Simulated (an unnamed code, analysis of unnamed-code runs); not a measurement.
# LaScO3 (Pnma), nudged elastic band: V_O hop (3.0 Å) (q = 0), part 2 of 4

Wanted: path and barrier of a jump of O in LaScO3 (Pnma) at charge 0. The case: V_O hop (3.0 Å), in a cell of 40 host atoms with 1 O taken out.

unnamed code; plane-wave PAW DFT, PBE; nudged elastic band between two relaxed defect structures.

So far: The starting structure; Relaxation of the start point, charge 0.

## Step 3: Relaxation of the end point, charge 0

Level of this step: plane-wave PAW DFT, PBE; relaxation of all atoms of a defect supercell (unnamed code).

The end point is relaxed in the same cell and settings, so that the two energies compare.

q0.end/input.yaml reads:

```yaml
crystal:
  lattice:
    - [0.0, 8.14383348, 5.69789441]
    - [5.83496955, 0.0, 5.69789441]
    - [5.83496955, 8.14383348, 0.0]
  atoms:
    - { symbol: La, position: [0.15377151, 0.85806603, 0.09622849] }
    - { symbol: La, position: [0.65377151, 0.35806603, 0.59622849] }
[... 3 atom lines left out ...]
    - { symbol: La, position: [0.64193397, 0.84622849, 0.60806603] }
    - { symbol: La, position: [0.34622849, 0.64193397, 0.40377151] }
[... 2 atom lines left out ...]
    - { symbol: Sc, position: [0.75, 0.25, 0.25] }
    - { symbol: Sc, position: [0.25, 0.25, 0.75] }
[... 6 atom lines left out ...]
    - { symbol: O, position: [0.80693376, 0.09194801, 0.44306624] }
    - { symbol: O, position: [0.09194801, 0.30693376, 0.65805199] }
[... 4 atom lines left out ...]
    - { symbol: O, position: [0.17650896, 0.52702004, 0.76964742] }
[... 1 atom line left out ...]
    - { symbol: O, position: [0.02702004, 0.17650896, 0.02682359] }
    - { symbol: O, position: [0.52702004, 0.67650896, 0.52682359] }
[... 4 atom lines left out ...]
    - { symbol: O, position: [0.32349104, 0.97297996, 0.73035258] }
[... 1 atom line left out ...]
    - { symbol: O, position: [0.408373, 0.192147, 0.841627] }
[... 4 atom lines left out ...]
    - { symbol: O, position: [0.98035258, 0.72317641, 0.57349104] }
basis:
  ecutwfc: 420
  xc_grid: 2
hamiltonian:
  xc: pbe
kpoints:
  mp_grid: { grid: [1, 1, 1] }
scf:
  occupations: { method: fixed }
  max_iter: 60
output:
  forces: true
relax:
  f_tol: 0.015
  max_steps: 70
  random_displacement: { amplitude: 0.03, seed: 666 }
```

On the command line:

```bash
dft run input.yaml --threads 4 --pin off --max-ram 7536MiB --backend cpu --events-out ev --progress --plain --runs-dir out
```

Numbers of over 12 decimals in the logs are rounded to 6 here.

Log:

```text
[...]
Crystal: 39 atoms, lattice volume = 541.517 Å³
Basis set: ecut = 420 eV, 10651 PW (Γ), exchange–correlation on 144×120×144 points (8 copies of the dense FFT grid, shifted against one another)
Bands: 196, of which v1, the nominal top of the filled ones, is band 157 counted from 1 (156 counted from 0)
Symmetry: 1 space group operations
k-points: 1
[...]
SCF iter   1: F=—  HF=-80214.704811 eV  |F-HF|=—  |Δ(HF+E_count)|=         —  Δρ=4.79e-3  dr2=1.84e-1  ethr=1.77e-3  ⟨swp⟩=4.0  Hψ=685  notcnv=0  defer=36
[...]
SCF iter   7: F=-80214.666504 eV  HF=-80214.666504 eV  |F-HF|=7.90e-7  |Δ(HF+E_count)|=   3.49e-6  Δρ=2.30e-5  dr2=2.54e-6  ethr=1.79e-9  ⟨swp⟩=3.0  Hψ=666  notcnv=0
SCF 1 converged in 7 iterations: F = -80214.666504 eV  dr2 = 2.54e-6
[...]
- { symbol: Sc, position: [0.754441, 0.247037, 0.248941] }
    - { symbol: Sc, position: [0.247128, 0.244558, 0.754293] }
    - { symbol: Sc, position: [0.749012, 0.749791, 0.250716] }
    - { symbol: Sc, position: [-0.001286, 0.500746, 0.501535] }
    - { symbol: Sc, position: [0.499380, -0.000310, -0.000134] }
    - { symbol: Sc, position: [-0.002069, 0.000497, 0.501889] }
    - { symbol: Sc, position: [0.501077, 0.500986, 0.000109] }
    - { symbol: O, position: [0.304457, 0.591870, 0.945499] }
    - { symbol: O, position: [0.809256, 0.093633, 0.440161] }
    - { symbol: O, position: [0.094522, 0.307024, 0.656196] }
    - { symbol: O, position: [0.590893, 0.806452, 0.158868] }
    - { symbol: O, position: [0.908745, 0.693855, 0.341775] }
    - { symbol: O, position: [0.187667, 0.908449, 0.561941] }
    - { symbol: O, position: [0.690194, 0.410037, 0.059132] }
    - { symbol: O, position: [0.181684, 0.530219, 0.758686] }
[...]
- { symbol: O, position: [0.221728, 0.977748, 0.223426] }
    - { symbol: O, position: [0.724564, 0.476148, 0.724008] }
    - { symbol: O, position: [0.479568, 0.223611, 0.072937] }
    - { symbol: O, position: [0.980625, 0.722139, 0.576083] }
[key lines of the parts left out:]
SCF converged after 6 iterations
Free energy (F): -80214.902316 eV
Fermi energy:    12.433335 eV
```

Elapsed: 30 s, on 4 threads of Arm Neoverse N1, shared host; peak memory 0.76 GiB.

The steps of the relaxation:

```tsv
step	energy less that of the first step (eV)	largest force component (eV/Å)
1	0.0000	0.6650
2	0.0756	1.4190
3	-0.2157	0.1992
4	-0.2330	0.0769
5	-0.2325	0.0600
6	-0.2351	0.0307
7	-0.2358	0.0097
```

Relaxation steps 2, 5 were tried and not accepted.

The atoms that moved most (Å, from the sites as typed, ahead of the random displacement, the mean shift of all atoms taken out):

```tsv
atom	dx	dy	dz	length
O24	-0.048	-0.045	0.049	0.082
Sc11	-0.010	0.014	-0.047	0.049
La6	0.018	-0.042	0.012	0.047
O30	-0.030	0.012	0.029	0.044
O27	0.018	0.036	0.017	0.043
Sc10	-0.027	0.029	0.009	0.041
O22	0.028	-0.001	-0.028	0.040
La7	0.031	-0.022	-0.011	0.039
```

Neighbours of O34 at the end:

```tsv
atom	distance (Å)
Sc11	2.118
Sc14	2.124
La2	2.406
La5	2.531
O26	2.936
O36	2.942
O38	2.964
O24	2.989
O31	3.027
O32	3.041
```

Numbers from this step:

```yaml
free_energy: -80214.9023 eV
largest_move_from_the_ideal_geometry_of_this_structure_a_common_shift_of_the_far_atoms_taken_out: 0.08623 Å
```

The relaxation gained 0.236 eV and ended with a largest force component of 0.0097 eV/Å. The end lies 0.242 eV below the start.

[end of part 2 of 4]

[Logs are printed without paths, hosts, clocks, repeated set-up lines and the standing remarks that a program may print on its own settings, such as how far it seeks lower states.]

[Hosts, paths, dates, database ids (printed as entryN), source tags and the programs' standing remarks are cut or masked in the printed files.]
